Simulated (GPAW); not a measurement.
# Core-hole calculation of the N K edge in Ca2NF (R-3m)

Aim: the near-edge shape at the N K edge of Ca2NF (R-3m), and what the core hole does to it.

Main program and level: GPAW 26.7.0; X-ray absorption from dipole matrix elements to empty bands, plane-wave PAW LDA.

Most raw output is cut from this account.

### Step 1. The structure

The structure is trigonal, space group R-3m (No. 166). Conventional cell: a = 3.543 Å, b = 3.543 Å, c = 17.465 Å, α = 90.00°, β = 90.00°, γ = 120.00°. Nearest to Ca lie 3 N at 2.40 Å and 3 F at 2.63 Å. Nearest to F lie 6 Ca at 2.63 Å. Nearest to N lie 6 Ca at 2.40 Å. Farther neighbours and most contacts between anions are not listed.

As a file:

```cif
data_structure
_symmetry_space_group_name_H-M 'P 1'
_symmetry_Int_Tables_number 1
_cell_length_a 6.1705
_cell_length_b 6.1705
_cell_length_c 6.1705
_cell_angle_alpha 33.372
_cell_angle_beta 33.372
_cell_angle_gamma 33.372
_cell_volume 63.30
loop_
_atom_site_label
_atom_site_type_symbol
_atom_site_fract_x
_atom_site_fract_y
_atom_site_fract_z
_atom_site_occupancy
Ca1 Ca 0.73860 0.73860 0.73860 1
Ca2 Ca 0.26140 0.26140 0.26140 1
F3 F 0.50000 0.50000 0.50000 1
N4 N 0.00000 0.00000 0.00000 1
```

### Step 2. Ground state of the crystal

A plain self-consistent run shows whether there is a gap, which decides the set-up of the core-hole run.

The input, scf.py:

```python
import numpy as np
from ase import Atoms
from ase.parallel import parprint, paropen
from gpaw import GPAW, PW, FermiDirac, Mixer, MixerDif, setup_paths
from gpaw.test import gen
setup_paths.insert(0, '.')
gen('N', name='nch1s', xcname='LDA', corehole=(1, 0, 0), write_xml=True)
from gpaw.mpi import world
world.barrier()

atoms = Atoms('Ca2FN',
    cell=[[1.77174161, 1.0229155, 5.82152056],
     [-1.77174161, 1.0229155, 5.82152056],
     [0, -2.04583099, 5.82152056]],
    scaled_positions=[[0.738598, 0.738598, 0.738598],
     [0.261402, 0.261402, 0.261402],
     [0.5, 0.5, 0.5],
     [0, 0, 0]],
    pbc=True)
atoms.calc = calc = GPAW(legacy_gpaw=True, mode=PW(500), xc='LDA', setups={3: 'nch1s'},
    kpts={'size': (8, 8, 8), 'gamma': True}, occupations=FermiDirac(0.05),
    charge=0, mixer=Mixer(0.1, 5, 50), maxiter=150,
    convergence={'density': 0.0001}, txt='scf.txt')
energy = atoms.get_potential_energy() + calc.get_reference_energy()
ef = calc.get_fermi_level()
out = dict(energy=energy, fermi=ef, forces=atoms.get_forces().tolist())
parprint(f'all-electron energy {energy:.4f} eV, Fermi level {ef:.4f} eV')
ev = np.array([[calc.get_eigenvalues(k, s) for k in range(len(calc.get_ibz_k_points()))] for s in range(calc.get_number_of_spins())])
out['homo'], out['lumo'], out['counts'] = ev[ev < ef].max(), ev[ev > ef].min(), sorted(set((ev < ef).sum((0, 2)).tolist()))
out['filled'] = (ev[:, 0] < ef).sum(1).tolist()
import json
with paropen('out.json', 'w') as f:
    json.dump(out, f)
```

Launch:

```sh
$ OMP_NUM_THREADS=1 mpirun -n 4 gpaw python scf.py
```

Elapsed: 35 s, on 4 MPI ranks of Arm Neoverse V2, shared host; peak memory 0.23 GiB; 2.4 min of CPU time.

The mesh shows a gap of 1.71 eV, so the hole is first treated in a charged cell, without the excited electron.

### Step 3. Spectrum without a core hole, N atom 4

This cheap baseline ignores the attraction of the hole: it shows the absorber's empty states as they are in the ground state. The data set with a hole of occupation 0 only carries the core orbital.

The absorber has 6 Ca at 2.40 Å (octahedral, site symmetry -3m).

The input, xas.py:

```python
import numpy as np
from ase import Atoms
from ase.parallel import parprint, paropen
from gpaw import GPAW, PW, FermiDirac, Mixer, MixerDif, setup_paths
from gpaw.test import gen
setup_paths.insert(0, '.')
gen('N', name='nch1s', xcname='LDA', corehole=(1, 0, 0), write_xml=True)
from gpaw.mpi import world
world.barrier()

atoms = Atoms('Ca2FN',
    cell=[[1.77174161, 1.0229155, 5.82152056],
     [-1.77174161, 1.0229155, 5.82152056],
     [0, -2.04583099, 5.82152056]],
    scaled_positions=[[0.738598, 0.738598, 0.738598],
     [0.261402, 0.261402, 0.261402],
     [0.5, 0.5, 0.5],
     [0, 0, 0]],
    pbc=True)
atoms.calc = calc = GPAW(legacy_gpaw=True, mode=PW(500), xc='LDA', setups={3: 'nch1s'},
    kpts={'size': (8, 8, 8), 'gamma': True}, occupations=FermiDirac(0.02),
    charge=0, mixer=Mixer(0.1, 5, 50), maxiter=150,
    convergence={'density': 0.0001}, txt='scf.txt')
energy = atoms.get_potential_energy() + calc.get_reference_energy()
ef = calc.get_fermi_level()
out = dict(energy=energy, fermi=ef, forces=atoms.get_forces().tolist())
parprint(f'all-electron energy {energy:.4f} eV, Fermi level {ef:.4f} eV')
ev = np.array([[calc.get_eigenvalues(k, s) for k in range(len(calc.get_ibz_k_points()))] for s in range(calc.get_number_of_spins())])
out['homo'], out['lumo'], out['counts'] = ev[ev < ef].max(), ev[ev > ef].min(), sorted(set((ev < ef).sum((0, 2)).tolist()))
out['filled'] = (ev[:, 0] < ef).sum(1).tolist()

from ase.units import Ha
from gpaw.xas import dipole_matrix_elements
nb = int(calc.get_number_of_electrons() / 2) + 41
top, nb = nb, nb + 8 + nb // 12
nscf = calc.fixed_density(kpts={'size': (7, 7, 7), 'gamma': True}, nbands=nb,
    convergence={'bands': top, 'eigenstates': 1e-5}, maxiter=60, txt='nscf.txt')
cell = atoms.cell.array
ops = [cell.T @ U.T @ np.linalg.inv(cell.T) for U in nscf.wfs.kd.symmetry.op_scc]
filled = [16]  # bands filled in the ground state, by spin
E = np.arange(-25, 34, 0.1)
fwhm = np.interp(E, [4, 25], [0.9, 3.5])
Y, X, zero, highest = 0, 0, 1e9, 1e9
for spin in range(nscf.get_number_of_spins()):
    wfs = nscf.wfs
    A = dipole_matrix_elements(wfs.setups[3])
    eps = np.zeros((wfs.kd.nibzkpts, nb))
    d = np.zeros((3, A.shape[1], wfs.kd.nibzkpts, nb), complex)
    for kpt in wfs.kpt_u:
        if kpt.s == spin and 3 in kpt.P_ani:
            eps[kpt.k] = kpt.eps_n * Ha
            d[:, :, kpt.k] = (kpt.weight * wfs.nspins / 2) ** 0.5 * np.inner(A, kpt.P_ani[3])
    world.sum(eps)
    world.sum(d)
    T = np.einsum('amkn,bmkn->abkn', d, d.conj()).real
    T = sum(np.einsum('ai,ijkn,bj->abkn', R, T, R) for R in ops) / len(ops)
    empty = np.ones_like(eps, bool) & (np.arange(nb) >= filled[spin])
    zero, highest = min(zero, eps[empty].min()), min(highest, eps[:, top - 1].min())
    lines = [(eps, T, empty)] if spin == 0 else lines + [(eps, T, empty)]
for eps, T, empty in lines:
    f = np.einsum('aakn->akn', T).reshape(3, -1)
    x = eps.ravel() - zero
    w = np.interp(x, E, fwhm) / 2.35482
    g = np.exp(-0.5 * ((E[:, None] - x) / w) ** 2) / (w * (2 * np.pi) ** 0.5)
    Y = Y + (f * empty.ravel()) @ g.T
    X = X + (f * ~empty.ravel()) @ g.T
out.update(E=E.round(2).tolist(), xas=Y.tolist(), xes=X.tolist(), zero=zero, valid=highest - zero, nk=len(eps), nb=nb)
for i in range(0, len(E), 10):
    parprint(f'{E[i]:7.2f}', *(f'{v:10.3e}' for v in Y[:, i]))
import json
with paropen('out.json', 'w') as f:
    json.dump(out, f)
```

Launch:

```sh
$ OMP_NUM_THREADS=1 mpirun -n 4 gpaw python xas.py
```

Run time: 72 s. Hardware: 4 MPI ranks; peak memory 0.37 GiB; 4.8 min of CPU time.

The N K spectrum, N atom 4, no core hole (energy from the lowest empty level; intensity scaled to a mean of 1 over the first 20 eV; polarised curves are means over the symmetry-equivalent atoms):

| E (eV) | isotropic | ε ⊥ c | ε ∥ c |
| --- | --- | --- | --- |
| -2.00 | 0.00 | 0.00 | 0.00 |
| -1.25 | 0.00 | 0.00 | 0.00 |
| -0.50 | 0.00 | 0.00 | 0.00 |
| 0.25 | 0.04 | 0.04 | 0.04 |
| 1.00 | 0.22 | 0.21 | 0.22 |
| 1.75 | 0.38 | 0.32 | 0.50 |
| 2.50 | 0.83 | 0.61 | 1.29 |
| 3.25 | 1.16 | 0.86 | 1.74 |
| 4.00 | 1.76 | 1.59 | 2.09 |
| 4.75 | 1.85 | 1.86 | 1.83 |
| 5.50 | 1.68 | 1.54 | 1.97 |
| 6.25 | 2.67 | 2.95 | 2.10 |
| 7.00 | 2.32 | 2.56 | 1.83 |
| 7.75 | 1.18 | 0.96 | 1.63 |
| 8.50 | 0.88 | 0.67 | 1.30 |
| 9.25 | 0.97 | 0.84 | 1.22 |
| 10.00 | 1.23 | 1.20 | 1.29 |
| 10.75 | 1.18 | 1.31 | 0.91 |
| 11.50 | 0.97 | 1.20 | 0.52 |
| 12.25 | 0.96 | 1.24 | 0.42 |
| 13.00 | 1.03 | 1.24 | 0.61 |
| 13.75 | 0.99 | 1.05 | 0.86 |
| 14.50 | 0.82 | 0.77 | 0.91 |
| 15.25 | 0.66 | 0.57 | 0.82 |
| 16.00 | 0.55 | 0.47 | 0.70 |
| 16.75 | 0.47 | 0.41 | 0.58 |
| 17.50 | 0.42 | 0.39 | 0.47 |
| 18.25 | 0.42 | 0.43 | 0.41 |
| 19.00 | 0.48 | 0.50 | 0.43 |
| 19.75 | 0.58 | 0.59 | 0.56 |
| 20.50 | 0.73 | 0.69 | 0.82 |
| 21.25 | 0.92 | 0.79 | 1.19 |
| 22.00 | 1.10 | 0.91 | 1.49 |
| 22.75 | 1.22 | 1.05 | 1.57 |
| 23.50 | 1.25 | 1.17 | 1.41 |
| 24.25 | 1.17 | 1.20 | 1.13 |
| 25.00 | 1.01 | 1.09 | 0.84 |
| 25.75 | 0.81 | 0.89 | 0.63 |
| 26.50 | 0.64 | 0.71 | 0.51 |
| 27.25 | 0.56 | 0.60 | 0.48 |
| 28.00 | 0.57 | 0.59 | 0.53 |
| 28.75 | 0.63 | 0.63 | 0.62 |
| 29.50 | 0.71 | 0.71 | 0.72 |

Main maxima below 24 eV (height): 4.4 eV (1.98), 6.5 eV (2.81), 10.3 eV (1.26), 13.2 eV (1.04) and 23.3 eV (1.25). A K edge sees empty p states on the absorber.

The same matrix elements for filled bands give the N K emission of N atom 4 (ground-state approximation; energy from the lowest empty level, largest value 1):

| E (eV) | emission |
| --- | --- |
| -24.00 | 0.00 |
| -23.25 | 0.00 |
| -22.50 | 0.00 |
| -21.75 | 0.00 |
| -21.00 | 0.00 |
| -20.25 | 0.00 |
| -19.50 | 0.00 |
| -18.75 | 0.00 |
| -18.00 | 0.00 |
| -17.25 | 0.00 |
| -16.50 | 0.00 |
| -15.75 | 0.00 |
| -15.00 | 0.00 |
| -14.25 | 0.00 |
| -13.50 | 0.00 |
| -12.75 | 0.00 |
| -12.00 | 0.00 |
| -11.25 | 0.00 |
| -10.50 | 0.00 |
| -9.75 | 0.00 |
| -9.00 | 0.00 |
| -8.25 | 0.00 |
| -7.50 | 0.00 |
| -6.75 | 0.00 |
| -6.00 | 0.00 |
| -5.25 | 0.00 |
| -4.50 | 0.00 |
| -3.75 | 0.03 |
| -3.00 | 0.42 |
| -2.25 | 0.96 |
| -1.50 | 0.51 |
| -0.75 | 0.02 |
| 0.00 | 0.00 |
| 0.75 | 0.00 |
| 1.50 | 0.00 |
| 2.25 | 0.00 |
| 3.00 | 0.00 |

Emission maxima: -2.0 eV (1.00).

### Step 4. Reference energy of the supercell

The photon energy needs a difference of total energies, so the cell and mesh of the coming hole run are first run without a hole.

scf.py: that of step 2 with these lines changed.

```diff
@@ -10,13 +10,25 @@
 
-atoms = Atoms('Ca2FN',
-    cell=[[1.77174161, 1.0229155, 5.82152056],
-     [-1.77174161, 1.0229155, 5.82152056],
-     [0, -2.04583099, 5.82152056]],
-    scaled_positions=[[0.738598, 0.738598, 0.738598],
-     [0.261402, 0.261402, 0.261402],
+atoms = Atoms('Ca8F4N4',
+    cell=[[-7.08696644, 0, 0],
+     [3.54348322, -6.13749297, 0],
+     [3.54348322, -2.04583099, 5.82152056]],
+    scaled_positions=[[0.738598, 0.261402, 0.215794],
+     [0.238598, 0.761402, 0.215794],
+     [0.238598, 0.261402, 0.215794],
+     [0.738598, 0.761402, 0.215794],
+     [0.261402, 0.738598, 0.784206],
+     [0.761402, 0.238598, 0.784206],
+     [0.761402, 0.738598, 0.784206],
+     [0.261402, 0.238598, 0.784206],
      [0.5, 0.5, 0.5],
-     [0, 0, 0]],
+     [0, 0, 0.5],
+     [0, 0.5, 0.5],
+     [0.5, 0, 0.5],
+     [0, 0, 0],
+     [0.5, 0.5, 0],
+     [0.5, 0, 0],
+     [0, 0.5, 0]],
     pbc=True)
-atoms.calc = calc = GPAW(legacy_gpaw=True, mode=PW(500), xc='LDA', setups={3: 'nch1s'},
-    kpts={'size': (8, 8, 8), 'gamma': True}, occupations=FermiDirac(0.05),
+atoms.calc = calc = GPAW(legacy_gpaw=True, mode=PW(500), xc='LDA', setups={12: 'nch1s'},
+    kpts={'size': (3, 3, 3), 'gamma': True}, occupations=FermiDirac(0.02),
     charge=0, mixer=Mixer(0.1, 5, 50), maxiter=150,
```

Launch:

```sh
$ OMP_NUM_THREADS=1 mpirun -n 4 gpaw python scf.py
```

Run time: 45 s. Hardware: 4 MPI ranks; peak memory 0.28 GiB.

Reference energy: -164506.775 eV with the cores included.

### Step 5. Spectrum with FCH, N atom 4

The holes are 7.1 Å apart. In GPAW the data set carries the hole's charge, so charge=0 means a charged cell and charge=-1 a neutral one. The excited electron is left out and a uniform background balances the charge. After the field has converged, empty bands are computed with the density fixed and the dipole matrix elements are summed.

xas.py: that of step 3 with these lines changed.

```diff
@@ -6,3 +6,3 @@
 setup_paths.insert(0, '.')
-gen('N', name='nch1s', xcname='LDA', corehole=(1, 0, 0), write_xml=True)
+gen('N', name='fch1s', xcname='LDA', corehole=(1, 0, 1), write_xml=True)
 from gpaw.mpi import world
@@ -10,13 +10,25 @@
 
-atoms = Atoms('Ca2FN',
-    cell=[[1.77174161, 1.0229155, 5.82152056],
-     [-1.77174161, 1.0229155, 5.82152056],
-     [0, -2.04583099, 5.82152056]],
-    scaled_positions=[[0.738598, 0.738598, 0.738598],
-     [0.261402, 0.261402, 0.261402],
+atoms = Atoms('Ca8F4N4',
+    cell=[[-7.08696644, 0, 0],
+     [3.54348322, -6.13749297, 0],
+     [3.54348322, -2.04583099, 5.82152056]],
+    scaled_positions=[[0.738598, 0.261402, 0.215794],
+     [0.238598, 0.761402, 0.215794],
+     [0.238598, 0.261402, 0.215794],
+     [0.738598, 0.761402, 0.215794],
+     [0.261402, 0.738598, 0.784206],
+     [0.761402, 0.238598, 0.784206],
+     [0.761402, 0.738598, 0.784206],
+     [0.261402, 0.238598, 0.784206],
      [0.5, 0.5, 0.5],
-     [0, 0, 0]],
+     [0, 0, 0.5],
+     [0, 0.5, 0.5],
+     [0.5, 0, 0.5],
+     [0, 0, 0],
+     [0.5, 0.5, 0],
+     [0.5, 0, 0],
+     [0, 0.5, 0]],
     pbc=True)
-atoms.calc = calc = GPAW(legacy_gpaw=True, mode=PW(500), xc='LDA', setups={3: 'nch1s'},
-    kpts={'size': (8, 8, 8), 'gamma': True}, occupations=FermiDirac(0.02),
+atoms.calc = calc = GPAW(legacy_gpaw=True, mode=PW(500), xc='LDA', setups={12: 'fch1s'},
+    kpts={'size': (3, 3, 3), 'gamma': True}, occupations=FermiDirac(0.02),
     charge=0, mixer=Mixer(0.1, 5, 50), maxiter=150,
@@ -33,5 +45,5 @@
 from gpaw.xas import dipole_matrix_elements
-nb = int(calc.get_number_of_electrons() / 2) + 41
+nb = int(calc.get_number_of_electrons() / 2) + 153
 top, nb = nb, nb + 8 + nb // 12
-nscf = calc.fixed_density(kpts={'size': (7, 7, 7), 'gamma': True}, nbands=nb,
+nscf = calc.fixed_density(kpts={'size': (4, 4, 4), 'gamma': True}, nbands=nb,
     convergence={'bands': top, 'eigenstates': 1e-5}, maxiter=60, txt='nscf.txt')
@@ -39,4 +51,4 @@
 ops = [cell.T @ U.T @ np.linalg.inv(cell.T) for U in nscf.wfs.kd.symmetry.op_scc]
-filled = [16]  # bands filled in the ground state, by spin
-E = np.arange(-25, 34, 0.1)
+filled = [64]  # bands filled in the ground state, by spin
+E = np.arange(-6, 34, 0.1)
 fwhm = np.interp(E, [4, 25], [0.9, 3.5])
@@ -45,3 +57,3 @@
     wfs = nscf.wfs
-    A = dipole_matrix_elements(wfs.setups[3])
+    A = dipole_matrix_elements(wfs.setups[12])
     eps = np.zeros((wfs.kd.nibzkpts, nb))
@@ -49,5 +61,5 @@
     for kpt in wfs.kpt_u:
-        if kpt.s == spin and 3 in kpt.P_ani:
+        if kpt.s == spin and 12 in kpt.P_ani:
             eps[kpt.k] = kpt.eps_n * Ha
-            d[:, :, kpt.k] = (kpt.weight * wfs.nspins / 2) ** 0.5 * np.inner(A, kpt.P_ani[3])
+            d[:, :, kpt.k] = (kpt.weight * wfs.nspins / 2) ** 0.5 * np.inner(A, kpt.P_ani[12])
     world.sum(eps)
```

Launch:

```sh
$ OMP_NUM_THREADS=1 mpirun -n 4 gpaw python xas.py
```

Run time: 4.8 min. Hardware: 4 MPI ranks; peak memory 0.6 GiB.

The N K spectrum, N atom 4, full core hole (charged cell) (energy from the lowest empty level; intensity scaled to a mean of 1 over the first 20 eV; polarised curves are means over the symmetry-equivalent atoms):

| E (eV) | isotropic | ε ⊥ c | ε ∥ c |
| --- | --- | --- | --- |
| -2.0 | 0.00 | 0.00 | 0.00 |
| -1.5 | 0.00 | 0.00 | 0.00 |
| -1.0 | 0.00 | 0.00 | 0.00 |
| -0.5 | 0.00 | 0.00 | 0.00 |
| 0.0 | 0.01 | 0.01 | 0.01 |
| 0.5 | 0.09 | 0.08 | 0.10 |
| 1.0 | 0.28 | 0.26 | 0.30 |
| 1.5 | 0.56 | 0.46 | 0.78 |
| 2.0 | 1.08 | 0.67 | 1.90 |
| 2.5 | 1.63 | 1.18 | 2.54 |
| 3.0 | 2.03 | 1.71 | 2.68 |
| 3.5 | 2.33 | 2.27 | 2.45 |
| 4.0 | 2.32 | 2.62 | 1.73 |
| 4.5 | 1.93 | 2.07 | 1.66 |
| 5.0 | 2.06 | 2.02 | 2.13 |
| 5.5 | 2.48 | 2.67 | 2.10 |
| 6.0 | 2.13 | 2.43 | 1.53 |
| 6.5 | 1.31 | 1.45 | 1.01 |
| 7.0 | 0.82 | 0.74 | 0.98 |
| 7.5 | 0.70 | 0.51 | 1.08 |
| 8.0 | 0.71 | 0.53 | 1.08 |
| 8.5 | 0.82 | 0.70 | 1.05 |
| 9.0 | 1.00 | 0.97 | 1.07 |
| 9.5 | 1.17 | 1.22 | 1.05 |
| 10.0 | 1.14 | 1.29 | 0.86 |
| 10.5 | 0.98 | 1.16 | 0.61 |
| 11.0 | 0.84 | 1.03 | 0.44 |
| 11.5 | 0.79 | 1.00 | 0.37 |
| 12.0 | 0.83 | 1.04 | 0.42 |
| 12.5 | 0.89 | 1.05 | 0.56 |
| 13.0 | 0.90 | 0.97 | 0.75 |
| 13.5 | 0.83 | 0.81 | 0.87 |
| 14.0 | 0.72 | 0.63 | 0.89 |
| 14.5 | 0.61 | 0.50 | 0.82 |
| 15.0 | 0.54 | 0.44 | 0.75 |
| 15.5 | 0.51 | 0.42 | 0.70 |
| 16.0 | 0.49 | 0.40 | 0.66 |
| 16.5 | 0.46 | 0.39 | 0.60 |
| 17.0 | 0.45 | 0.40 | 0.54 |
| 17.5 | 0.46 | 0.44 | 0.51 |
| 18.0 | 0.50 | 0.50 | 0.51 |
| 18.5 | 0.57 | 0.58 | 0.57 |
| 19.0 | 0.67 | 0.67 | 0.68 |
| 19.5 | 0.79 | 0.76 | 0.85 |
| 20.0 | 0.92 | 0.85 | 1.08 |
| 20.5 | 1.07 | 0.94 | 1.33 |
| 21.0 | 1.20 | 1.02 | 1.55 |
| 21.5 | 1.30 | 1.11 | 1.68 |
| 22.0 | 1.35 | 1.19 | 1.67 |
| 22.5 | 1.35 | 1.27 | 1.53 |
| 23.0 | 1.31 | 1.30 | 1.31 |
| 23.5 | 1.22 | 1.29 | 1.08 |
| 24.0 | 1.09 | 1.21 | 0.86 |
| 24.5 | 0.95 | 1.08 | 0.68 |
| 25.0 | 0.80 | 0.92 | 0.56 |
| 25.5 | 0.67 | 0.77 | 0.48 |
| 26.0 | 0.59 | 0.66 | 0.44 |
| 26.5 | 0.54 | 0.60 | 0.44 |
| 27.0 | 0.55 | 0.58 | 0.47 |
| 27.5 | 0.58 | 0.60 | 0.53 |
| 28.0 | 0.63 | 0.65 | 0.60 |

Main maxima below 24 eV (height): 3.8 eV (2.40), 5.6 eV (2.49), 9.7 eV (1.18), 12.8 eV (0.90) and 22.3 eV (1.36). 

The hole costs E(hole) − E(ground) = 393.18 eV, and the lowest empty level of the hole cell on the spectrum's mesh lies at 6.70 eV, which puts the zero at 399.88 eV. One term is added: -7.76 eV, since the hole is spin-paired here and a spin-polarised one costs that much less in the free atom (computed apart). The photon energy is then 392.12 eV. The functional and the charged cell's background leave an error in such absolute values: in the free atom LDA prices this hole 3.5 eV below PBE (computed apart), and PBE is itself good to a few eV.

### Step 6. Cell without a hole, the energy reference

The cell and mesh change for the next run, so it gets a reference energy of its own.

The input, scf.py:

```python
import numpy as np
from ase import Atoms
from ase.parallel import parprint, paropen
from gpaw import GPAW, PW, FermiDirac, Mixer, MixerDif, setup_paths
from gpaw.test import gen
setup_paths.insert(0, '.')
gen('N', name='nch1s', xcname='LDA', corehole=(1, 0, 0), write_xml=True)
from gpaw.mpi import world
world.barrier()

atoms = Atoms('Ca2FN',
    cell=[[-3.54348322, 0, 0],
     [1.77174161, -3.06874649, 0],
     [1.77174161, 1.0229155, 5.82152056]],
    scaled_positions=[[0.477196, 0.738598, 0.215794],
     [0.522804, 0.261402, 0.784206],
     [0, 0.5, 0.5],
     [0, 0, 0]],
    pbc=True)
atoms.calc = calc = GPAW(legacy_gpaw=True, mode=PW(500), xc='LDA', setups={3: 'nch1s'},
    kpts={'size': (6, 6, 6), 'gamma': True}, occupations=FermiDirac(0.02),
    charge=0, mixer=Mixer(0.1, 5, 50), maxiter=150,
    convergence={'density': 0.0001}, txt='scf.txt')
energy = atoms.get_potential_energy() + calc.get_reference_energy()
ef = calc.get_fermi_level()
out = dict(energy=energy, fermi=ef, forces=atoms.get_forces().tolist())
parprint(f'all-electron energy {energy:.4f} eV, Fermi level {ef:.4f} eV')
ev = np.array([[calc.get_eigenvalues(k, s) for k in range(len(calc.get_ibz_k_points()))] for s in range(calc.get_number_of_spins())])
out['homo'], out['lumo'], out['counts'] = ev[ev < ef].max(), ev[ev > ef].min(), sorted(set((ev < ef).sum((0, 2)).tolist()))
out['filled'] = (ev[:, 0] < ef).sum(1).tolist()
import json
with paropen('out.json', 'w') as f:
    json.dump(out, f)
```

Launch:

```sh
$ OMP_NUM_THREADS=1 mpirun -n 4 gpaw python scf.py
```

It took 18 s on 4 MPI ranks; peak memory 0.22 GiB.

(Part 1 of 2 ends here.)

[Logs are printed without paths, hosts, clocks, repeated set-up lines and the standing remarks that a program may print on its own settings, such as how far it seeks lower states.]

[Hosts, paths, dates, database ids (printed as entryN), source tags and the programs' standing remarks are cut or masked in the printed files.]

[Lists of maxima count a maximum above −3 eV only where it reaches 4 % of the highest in the window and stands out from its surroundings by 2 % of it (1.5 % where it reaches 55 %); shoulders and weaker maxima are passed over, and of the rest the first, up to two pre-edge ones and the few strongest are named.]
